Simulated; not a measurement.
**Polarisability and absorbance of two-dimensional FeH2S2 (model structure)**

Wanted: the polarisability per area and the absorbance of a FeH2S2 (model structure) sheet. The structure is a model built here, which may or may not match a known phase.

Calculated with an electronic-structure code; DFT, PBE+U, plane-wave PAW, default files, scalar-relativistic, independent-particle optical response without local fields.

**1. Starting point**

The cell holds 5 atoms: 1 Fe, 2 S and 2 H. Cell: a = 4.023 Å, b = 4.023 Å, c = 33.407 Å, α = 90.0°, β = 90.0°, γ = 59.8°. All O replaced by S in a single layer of FeH2O2. Vacuum lies along c. The height across the vacuum is the one that the program set for its solve, not the one typed.

**2. Relaxation**

Spectra hang on bond lengths, so the cell is first brought to its minimum.

This step: DFT, PBE+U, plane-wave PAW, default files, scalar-relativistic, relaxation.

Contents of input.yaml:

```yaml
crystal:
  lattice:
    - [4.02345967, 0.0, 0.0]
    - [2.02247125, 3.47819461, 0.0]
    - [0.0, 0.0, 19.952505]
  atoms:
    - { symbol: Fe, position: [0.31805326, 0.33294726, 0.5], spin: 3.0 }
    - { symbol: S, position: [0.0, 0.0, 0.56324815] }
    - { symbol: S, position: [0.65100051, 0.65100051, 0.43675185] }
    - { symbol: H, position: [0.08579636, 0.91255936, 0.62037655] }
    - { symbol: H, position: [0.73844115, 0.56520415, 0.37962345] }
  periodic: [true, true, false]
magnetization:
  spin_polarized: true
kpoints:
  mp_grid: { grid: [8, 8, 1] }
scf:
  occupations: { method: fermi_dirac, width: 0.05 }
hamiltonian:
  xc: pbe
  pseudopotentials: { kind: paw }
  hubbard: [{ species: Fe, l: d, u_eff: 5.3 }]
output:
  forces: true
  stress: true
relax:
  f_tol: 0.02
  max_steps: 50
  cell: {}
```

Run with:

```bash
$ dft run input.yaml --threads 4 --pin off --max-ram 8192MiB --backend cpu --events-out ev --progress --plain --runs-dir out
```

Numbers of over 12 decimals in the logs are rounded to 6 here.

What it wrote:

```text
Warning: crystal.periodic: the lattice vector that does not repeat stood 0.000° off the slab's normal, 19.953 Å along it as the deck builds it. The run solves the slab on a vector along the normal, 33.407 Å long, with every atom where it was (on the deck's vector they left 15.15 Å outside them, and the widest stretch free of ions among them is 1.26 Å). A fractional position that the run reports is one of the run's ce [...]
crystal.periodic: the lattice vector that does not repeat stood 0.000° off the slab's normal, 19.953 Å along it as the deck builds it. The run solves the slab on a vector along the normal, 33.407 Å long, with every atom where it was (on the deck's vector they left 15.15 Å outside them, and the widest stretch free of ions among them is 1.26 Å). A fractional position that the run reports is one of the run's cell, which [...]
Fe: projections on atomic orbitals take those of the free atom [Ne] 3s2 3p6 3d6 4s2, of charge +0.00 (hamiltonian.pseudopotentials.projection_atoms); the dataset's partial waves leave at most 1.1e-6 of an orbital's norm unspanned inside its sphere
S: projections on atomic orbitals take those of the free atom [Ne] 3s2 3p4, of charge +0.00 (hamiltonian.pseudopotentials.projection_atoms); the dataset's partial waves leave at most 1.6e-7 of an orbital's norm unspanned inside its sphere
H: projections on atomic orbitals take those of the free atom 1s1, of charge +0.00 (hamiltonian.pseudopotentials.projection_atoms); the dataset's partial waves leave at most 1.2e-11 of an orbital's norm unspanned inside its sphere
Engine: dft, x86_64-unknown-linux-gnu
Pseudopotentials: kind: paw
Pseudopotential: Fe, paw, valence charge 16, recommended cutoff 420 eV (normal), Fe.paw
Pseudopotential: S, paw, valence charge 6, recommended cutoff 420 eV (normal), S.paw
Pseudopotential: H, paw, valence charge 1, recommended cutoff 420 eV (normal), H.paw
Functional definition: PBE
  parameter kappa = 0.804
  parameter beta = 0.066725
  exchange = pbe_x(kappa = kappa, mu = beta*pi^2/3)
  correlation = pbe_c(beta = beta)
Crystal: 5 atoms, lattice volume = 467.514 Å³
Basis set: ecut = 420 eV, 9167 PW (Γ), exchange–correlation on 54×54×450 points (8 copies of the dense FFT grid, shifted against one another)
Bands: 22, of which v1, the nominal top of the filled ones, is band 15 counted from 1 (14 counted from 0)
Symmetry: 2 space group operations
Space group: C2 (ITA 5), of the structure as read, at distance tolerance 7.8e-5 Å
Magnetic group: BNS 5.13 (UNI 20), of the structure as read, at distance tolerance 7.8e-5 Å
k-points: 21 of 64 (time reversal used)
Non-local potential: Fe, projectors of the file, l = 0: 3, l = 1: 2, l = 2: 3, l = 3: 1
Non-local potential: S, projectors of the file, l = 0: 2, l = 1: 2, l = 2: 2
Non-local potential: H, projectors of the file, l = 0: 2, l = 1: 1
PAW form: soft (Blöchl's): semilocal exchange-correlation on the pseudo side does not see the compensation charge
PAW one-centre angular grid: Fe, 590 points (default); XC on 64 Gauss nodes
PAW one-centre angular grid: S, 110 points (default); XC on 64 Gauss nodes
PAW one-centre angular grid: H, 110 points (default); XC on 64 Gauss nodes
Initial density: superposition of atomic densities (neutral atoms: chi_scale 0, normalization atom)
Starting moments: Σ|m| = 3 μB on 1 of 5 sites
Initial wavefunctions: pseudopotential atomic-orbital guess
Functional: x = pbe(κ = 0.804, μ = 0.219515), c = pbe(β = 0.066725)
SCF iter   1: F=—  HF=-6313.271622 eV  |F-HF|=—  |Δ(HF+E_count)|=         —  Δρ=2.25e-2 (↑2.25e-2 ↓2.23e-2)  dr2=2.88e0  dr2_m=1.42e0  M=4.000 μB ∫|m|=4.012 μB  β_m=1.00  ethr=3.10e-3  ⟨swp⟩=15.8  Hψ=8145  notcnv=0
preconditioner: auto → none  [metal: Δε(μ)=0.008 eV  Ē_g=10.210 eV  σ=0.050 eV  W_gap=0.04  n_scr=18 (ndim 8)  ℏωp=8.1 eV  f_vac=0.780  D(μ)=6.14/eV (n_scr^D=16)  sad-step TF]
SCF iter   2: F=—  HF=-6312.935199 eV  |F-HF|=—  |Δ(HF+E_count)|=   3.36e-1  Δρ=1.12e-2 (↑9.34e-3 ↓1.12e-2)  dr2=1.53e0  dr2_m=3.64e-2  M=4.000 μB ∫|m|=4.028 μB  β_m=1.00  ethr=3.10e-3  ⟨swp⟩=3.0  Hψ=1707  notcnv=0  defer=42
SCF iter   3: F=—  HF=-6312.916887 eV  |F-HF|=—  |Δ(HF+E_count)|=   1.83e-2  Δρ=9.87e-3 (↑1.77e-3 ↓9.87e-3)  dr2=2.33e-1  dr2_m=9.97e-2  M=4.000 μB ∫|m|=4.029 μB  β_m=0.30  ethr=3.10e-3  ⟨swp⟩=3.9  Hψ=2221  notcnv=0  defer=43
SCF iter   4: F=—  HF=-6313.639602 eV  |F-HF|=—  |Δ(HF+E_count)|=   7.23e-1  Δρ=7.16e-3 (↑2.12e-3 ↓7.16e-3)  dr2=1.38e-1  dr2_m=6.33e-2  M=4.000 μB ∫|m|=4.033 μB  β_m=1.00  ethr=7.75e-4  ⟨swp⟩=4.4  Hψ=2220  notcnv=0  defer=65
SCF iter   5: F=—  HF=-6314.029020 eV  |F-HF|=—  |Δ(HF+E_count)|=   3.89e-1  Δρ=2.13e-3 (↑1.58e-3 ↓2.13e-3)  dr2=3.07e-2  dr2_m=4.65e-4  M=4.000 μB ∫|m|=4.029 μB  β_m=1.00  ethr=4.61e-4  ⟨swp⟩=3.2  Hψ=1714  notcnv=0  defer=65
SCF iter   6: F=—  HF=-6314.251560 eV  |F-HF|=—  |Δ(HF+E_count)|=   2.23e-1  Δρ=5.97e-4 (↑5.27e-4 ↓5.97e-4)  dr2=1.79e-3  dr2_m=9.03e-5  M=4.000 μB ∫|m|=4.026 μB  β_m=0.30  ethr=1.02e-4  ⟨swp⟩=2.9  Hψ=2022  notcnv=0  defer=84
Mixer restart at iter 6: flushing history
spin-set hold released at iteration 6 (site moments contracting): the magnetisation degrees of freedom join the quasi-Newton model from the next iteration; the mixer history was flushed
SCF iter   7: F=—  HF=-6319.178893 eV  |F-HF|=—  |Δ(HF+E_count)|=         —  Δρ=3.01e-2 (↑4.12e-4 ↓3.01e-2)  dr2=9.43e-1  dr2_m=9.82e-1  M=4.000 μB ∫|m|=4.031 μB  β_m=1.00  ethr=5.97e-6  ⟨swp⟩=2.3  Hψ=1630  notcnv=0  defer=84
Mixer restart at iter 7: flushing history
SCF iter   8: F=—  HF=-6314.496817 eV  |F-HF|=—  |Δ(HF+E_count)|=    4.68e0  Δρ=2.09e-3 (↑2.09e-3 ↓1.65e-3)  dr2=3.05e-2  dr2_m=4.80e-3  M=4.000 μB ∫|m|=4.022 μB  β_m=0.30  ethr=1.67e-4  ⟨swp⟩=4.4  Hψ=2560  notcnv=0  defer=92
SCF iter   9: F=—  HF=-6314.489749 eV  |F-HF|=—  |Δ(HF+E_count)|=   7.07e-3  Δρ=1.37e-3 (↑1.37e-3 ↓1.02e-3)  dr2=7.23e-3  dr2_m=2.59e-3  M=4.000 μB ∫|m|=4.022 μB  β_m=0.44  ethr=1.02e-4  ⟨swp⟩=2.5  Hψ=1682  notcnv=0  defer=99
SCF iter  10: F=—  HF=-6314.490166 eV  |F-HF|=—  |Δ(HF+E_count)|=   4.17e-4  Δρ=6.36e-4 (↑5.90e-4 ↓6.36e-4)  dr2=3.06e-3  dr2_m=5.73e-4  M=4.000 μB ∫|m|=4.021 μB  β_m=0.44  ethr=2.41e-5  ⟨swp⟩=3.2  Hψ=1918  notcnv=0  defer=99
Mixer restart at iter 10: flushing history
SCF iter  11: F=—  HF=-6312.595871 eV  |F-HF|=—  |Δ(HF+E_count)|=         —  Δρ=1.43e-3 (↑1.16e-4 ↓1.43e-3)  dr2=4.19e-3  dr2_m=2.08e-3  M=4.000 μB ∫|m|=4.028 μB  β_m=1.00  ethr=1.02e-5  ⟨swp⟩=3.7  Hψ=2081  notcnv=0  defer=100
Mixer restart at iter 11: flushing history
[...]
SCF iter  21: F=—  HF=-6315.458008 eV  |F-HF|=—  |Δ(HF+E_count)|=   1.76e-4  Δρ=3.28e-5 (↑7.58e-6 ↓3.28e-5)  dr2=9.89e-7  dr2_m=1.44e-6  M=4.000 μB ∫|m|=4.022 μB  β_m=0.48  ethr=4.75e-9  ⟨swp⟩=4.0  Hψ=2276  notcnv=0  defer=79
SCF iter  22: F=—  HF=-6315.458211 eV  |F-HF|=—  |Δ(HF+E_count)|=   2.03e-4  Δρ=1.14e-4 (↑5.45e-6 ↓1.14e-4)  dr2=1.36e-5  dr2_m=1.37e-5  M=4.000 μB ∫|m|=4.022 μB  β_m=0.16  ethr=3.30e-9  ⟨swp⟩=4.7  Hψ=2597  notcnv=0  defer=79  recentre
SCF iter  23: F=—  HF=-6315.458199 eV  |F-HF|=—  |Δ(HF+E_count)|=   1.18e-5  Δρ=3.62e-5 (↑9.25e-6 ↓3.62e-5)  dr2=1.32e-6  dr2_m=1.77e-6  M=4.000 μB ∫|m|=4.022 μB  β_m=0.82  ethr=3.30e-9  ⟨swp⟩=4.0  Hψ=2207  notcnv=0  defer=79
SCF iter  24: F=—  HF=-6315.457972 eV  |F-HF|=—  |Δ(HF+E_count)|=   2.27e-4  Δρ=2.57e-4 (↑8.19e-6 ↓2.57e-4)  dr2=7.12e-5  dr2_m=6.88e-5  M=4.000 μB ∫|m|=4.022 μB  β_m=0.91  ethr=3.30e-9  ⟨swp⟩=5.4  Hψ=2858  notcnv=0  defer=79  recentre
SCF iter  25: F=—  HF=-6315.458280 eV  |F-HF|=—  |Δ(HF+E_count)|=   3.07e-4  Δρ=3.11e-5 (↑1.06e-5 ↓3.11e-5)  dr2=4.67e-6  dr2_m=7.70e-7  M=4.000 μB ∫|m|=4.022 μB  β_m=0.74  ethr=3.30e-9  ⟨swp⟩=4.8  Hψ=2640  notcnv=0  defer=79
SCF iter  26: F=—  HF=-6315.458279 eV  |F-HF|=—  |Δ(HF+E_count)|=   3.46e-7  Δρ=5.84e-5 (↑3.65e-6 ↓5.84e-5)  dr2=4.03e-6  dr2_m=3.40e-6  M=4.000 μB ∫|m|=4.022 μB  β_m=0.37  ethr=3.30e-9  ⟨swp⟩=3.4  Hψ=1955  notcnv=0  defer=79  recentre
SCF iter  27: F=—  HF=-6315.458330 eV  |F-HF|=—  |Δ(HF+E_count)|=   5.10e-5  Δρ=1.46e-5 (↑2.51e-6 ↓1.46e-5)  dr2=2.51e-7  dr2_m=2.03e-7  M=4.000 μB ∫|m|=4.022 μB  β_m=0.56  ethr=3.30e-9  ⟨swp⟩=3.9  Hψ=2186  notcnv=0  defer=79
SCF iter  28: F=—  HF=-6315.458339 eV  |F-HF|=—  |Δ(HF+E_count)|=   8.99e-6  Δρ=9.65e-6 (↑2.21e-6 ↓9.65e-6)  dr2=8.91e-8  dr2_m=1.18e-7  M=4.000 μB ∫|m|=4.022 μB  β_m=0.78  ethr=3.33e-10  ⟨swp⟩=1.7  Hψ=3601  notcnv=0
SCF iter  29: F=—  HF=-6315.458339 eV  |F-HF|=—  |Δ(HF+E_count)|=   3.02e-7  Δρ=8.07e-6 (↑1.85e-6 ↓8.07e-6)  dr2=8.90e-8  dr2_m=6.49e-8  M=4.000 μB ∫|m|=4.022 μB  β_m=0.71  ethr=2.97e-10  ⟨swp⟩=3.8  Hψ=2402  notcnv=0
SCF iter  30: F=—  HF=-6315.458340 eV  |F-HF|=—  |Δ(HF+E_count)|=   2.33e-7  Δρ=5.85e-6 (↑9.02e-7 ↓5.85e-6)  dr2=4.53e-8  dr2_m=3.37e-8  M=4.000 μB ∫|m|=4.022 μB  β_m=0.55  ethr=2.97e-10  ⟨swp⟩=3.4  Hψ=2324  notcnv=0
SCF iter  31: F=-6315.458340 eV  HF=-6315.458340 eV  |F-HF|=4.36e-8  |Δ(HF+E_count)|=   1.30e-7  Δρ=2.75e-6 (↑1.90e-7 ↓2.75e-6)  dr2=8.30e-9  dr2_m=7.44e-9  M=4.000 μB ∫|m|=4.022 μB  ethr=1.51e-10  ⟨swp⟩=3.8  Hψ=2386  notcnv=0
SCF 1 converged in 31 iterations: F = -6315.458340 eV  dr2 = 8.30e-9
Symmetry: 1 space group operations
k-points: 34 of 64 (time reversal used)
Initial density: read from a saved state, or passed on in memory by an earlier SCF of this step, an earlier step, the calling program or the single point that the run made first
Initial wavefunctions: those read from a saved state, or passed on in memory by an earlier step or the calling program
iter 1 solved again at ethr=2.77e-11 eV; its pass at ethr=3.33e-6 eV (dr2=8.31e-9 eV) is discarded
SCF iter   1: F=—  HF=-6315.458340 eV  |F-HF|=—  |Δ(HF+E_count)|=         —  Δρ=2.75e-6 (↑1.93e-7 ↓2.75e-6)  dr2=8.31e-9  dr2_m=7.44e-9  M=4.000 μB ∫|m|=4.022 μB  ethr=2.77e-11  ⟨swp⟩=1.2  Hψ=10688  notcnv=0
preconditioner: auto → Resta (q_TF=auto, 1.737 Å⁻¹)  ε∞=1.7  [insulator: Δε(μ)=2.439 eV  Ē_g=10.008 eV  σ=0.050 eV  W_gap=1.00  n_scr=18 (ndim 8)  ℏωp=8.2 eV  f_vac=0.795  D(μ)=0.00/eV (n_scr^D=0)  ε∞_Penn≈1.7  vacuum switching on, ρ_ref=7.3e-3 e/Å³]
spin=Collinear: Resta preconditioning applied to the charge; magnetization (m = ρ↑ − ρ↓) channel mixes plain (no charge-response kernel on spin).
SCF iter   2: F=—  HF=-6315.457232 eV  |F-HF|=—  |Δ(HF+E_count)|=   1.11e-3  Δρ=2.44e-4 (↑2.44e-4 ↓1.97e-4)  dr2=4.09e-4  dr2_m=4.23e-6  M=4.000 μB ∫|m|=4.022 μB  ethr=3.33e-6  ⟨swp⟩=1.0  Hψ=7621  notcnv=0
SCF iter   3: F=—  HF=-6315.458338 eV  |F-HF|=—  |Δ(HF+E_count)|=   1.11e-3  Δρ=1.72e-5 (↑1.39e-5 ↓1.72e-5)  dr2=4.67e-6  dr2_m=1.07e-7  M=4.000 μB ∫|m|=4.022 μB  ethr=2.14e-6  ⟨swp⟩=1.0  Hψ=3625  notcnv=0
SCF iter   4: F=-6315.458340 eV  HF=-6315.458340 eV  |F-HF|=2.35e-9  |Δ(HF+E_count)|=   1.28e-6  Δρ=1.15e-6 (↑6.24e-7 ↓1.15e-6)  dr2=1.27e-8  dr2_m=1.07e-9  M=4.000 μB ∫|m|=4.022 μB  ethr=3.33e-10  ⟨swp⟩=2.5  Hψ=3921  notcnv=0
SCF 2 converged in 4 iterations: F = -6315.458340 eV  dr2 = 1.27e-8
a single-point calculation of the run's input, under the relaxation's own `scf.mixing.negative_modes` where the relaxation goes by `scf.lower_state_search: light` itself or types `scf.max_iter`, was made at the relaxed geometry, from the atoms, in 35 SCF iterations in all. It converged +0.0 meV from the relaxation's final energy, with moments (3.61, 0.02, 0.02, 0.00, 0.00 Bohr magnetons, atom by atom), which does not count as lower, and the relaxation's result stands. No further magnetic order was relaxed to its end, and one can end lower (see `relax.adjacent_minimum`).
SCF converged after 16 iterations
an eigenvalue changed by more than its tolerance at an iteration that met the thresholds in force, so the SCF went on 2 times, its first undamped step at iteration 14: the last check found none over its tolerance
Magnetization: 4.0000 μB (17.0000 up, 13.0000 down)
Absolute magnetization: 4.0217 μB (∫|ρ↑−ρ↓|, with the PAW one-centre terms)
Spin contamination: 0.0091 ħ² per cell (⟨S²⟩ above its minimum at these occupations)
Per-site moments (μB) at R_I (Å): [(3.611387, 1.051466), (0.017756, 0.557988), (0.017756, 0.557988), (0.0035114, 0.557988), (0.0035114, 0.557988)]
Free energy (F): -6315.458340 eV
Harris-Foulkes:  -6315.458340 eV  (|F-HF|=2.18e-11)
Internal energy: -6315.458340 eV  (E = F + TS)
E sigma→0 (E₀):  -6315.458340 eV
Fermi energy:    -3.125309 eV
--- Per-component energies (eV) ---
  E_band       = -744.609302
  E_kinetic    = 577.499454
  E_local      = -46415.993725  (includes V_loc(G=0)·N_el)
  E_nonlocal   = 291.134225
  E_hartree    = 22738.927152
  E_xc         = -324.771762
  E_vxc        = -342.561266  (∫ρ·V_xc dr)
  E_hubbard    = 0.765317  (on-site DFT+U / exact-exchange correction)
  E_vhub       = -15.043066  (the Hubbard potential's part of the band-sum identity)
  E_paw        = -2573.345709  (= ΣΔE_a)
  E_vpaw       = -317.497743  (= ΣTr[D̂ρ^β])
  E_aug_tail   = -0.001472  (compensation charges beyond the density's cutoff)
  E_ewald      = 19390.328180
  E_smearing   = -0.000000  (= −TS)
  E_closure    = -0.000000  (closes the sum)
  Σ components = -6315.458340   (vs F -6315.458340, Δ=0.00e0)
--- Forces (eV/Å), atoms counted from 1 ---
  atom   1  Fe    -0.00027110     0.00047124    -0.00000000
  atom   2  S     -0.00058323    -0.00046812     0.00061484
  atom   3  S      0.00069785     0.00026888    -0.00061484
  atom   4  H      0.00091651     0.00034635    -0.00025684
  atom   5  H     -0.00076011    -0.00061821     0.00025684
  max |Σ_I F_I| component: 1.50e-7 eV/Å
--- 2D stress c σ (N/m, compression-positive) ---
       -0.015675      -0.015450      -0.000000
       -0.015450       0.002292      -0.000000
       -0.000000      -0.000000      -0.000000
  P = ½ c Tr σ = -0.0067 N/m
--- Relaxed structure (13 steps of the walk, 11 accepted, 1 SCFs on fresh bases) ---
  F+E_penalty+E_count = -6315.45833990 eV   max|allowed force component| = 9.165e-4 eV/Å   (the final SCF, on the basis selected at the relaxed cell)
  cell:  # Å, volume = 449.8888 Å³
    - [3.873142, -0.131901, 0]
    - [1.832886, 3.414551, 0]
    - [0, 0, 33.407254863031]
  atoms:
    - { symbol: Fe, position: [0.358804, 0.292196, 0.298625] }
    - { symbol: S, position: [0.018369, -0.048057, 0.335014] }
    - { symbol: S, position: [0.699057, 0.632632, 0.262236] }
    - { symbol: H, position: [0.053656, 0.987596, 0.374898] }
    - { symbol: H, position: [0.663405, 0.597345, 0.222353] }
```

Run time: 4.3 min. Hardware: 4 threads of Intel Xeon Platinum 8375C at 2.90GHz (Ice Lake), shared host; peak memory 1.8 GiB; 16 min of CPU time.

With the open boundary the program solves in a cell lengthened to 33.4 Å along the normal; volumes below are of that cell.

Relaxation path:

| step | energy less that of the first step (eV) | largest force component (eV/Å) | volume (Å³) |
| --- | --- | --- | --- |
| 1 | 0.0000 | 6.1768 | 467.51 |
| 2 | -0.8850 | 0.9958 | 463.89 |
| 3 | -0.7262 | 2.0223 | 461.46 |
| 4 | -0.9298 | 0.3679 | 458.74 |
| 5 | -0.9427 | 0.1794 | 454.78 |
| 6 | -0.9475 | 0.1255 | 452.95 |
| 7 | -0.9510 | 0.1156 | 451.63 |
| 8 | -0.9589 | 0.0343 | 452.08 |
| 9 | -0.9606 | 0.0560 | 450.42 |
| 10 | -0.9621 | 0.0324 | 448.76 |
| 11 | -0.9629 | 0.0149 | 449.71 |
| 12 | -0.9628 | 0.0229 | 450.14 |
| 13 | -0.9631 | 0.0011 | 449.89 |
| 14* | -0.9616 | 0.0009 | 449.89 |
| 14* | -0.9616 | 0.0009 | 449.89 |

Relaxation steps marked * repeat the geometry before them on a plane-wave basis chosen anew for their cell, so energy and pressure can jump there. Relaxation steps 3, 12 were tried and not accepted.

| cell as run | before | after | change |
| --- | --- | --- | --- |
| a (Å) | 4.023 | 3.875 | -3.7 % |
| b (Å) | 4.023 | 3.875 | -3.7 % |
| γ (°) | 59.82 | 63.72 | +6.5 % |

The atoms that moved most (Å, along periodic axes as changes of fractional coordinates times the final cell, across vacuum about the mean position):

| atom | dx | dy | dz | length |
| --- | --- | --- | --- | --- |
| H4 | 0.013 | 0.260 | 0.146 | 0.299 |
| H5 | -0.232 | 0.120 | -0.146 | 0.299 |
| S2 | -0.017 | -0.167 | -0.046 | 0.174 |
| S3 | 0.152 | -0.069 | 0.046 | 0.174 |
| Fe1 | 0.083 | -0.145 | 0.000 | 0.167 |

The relaxation ends with a largest force component of 9.2e-4 eV/Å.

(Part 1 of 2 ends here.)

[Logs are printed without paths, hosts, clocks, repeated set-up lines and the standing remarks that a program may print on its own settings, such as how far it seeks lower states.]

[Hosts, paths, dates, database ids (printed as entryN), source tags and the programs' standing remarks are cut or masked in the printed files.]
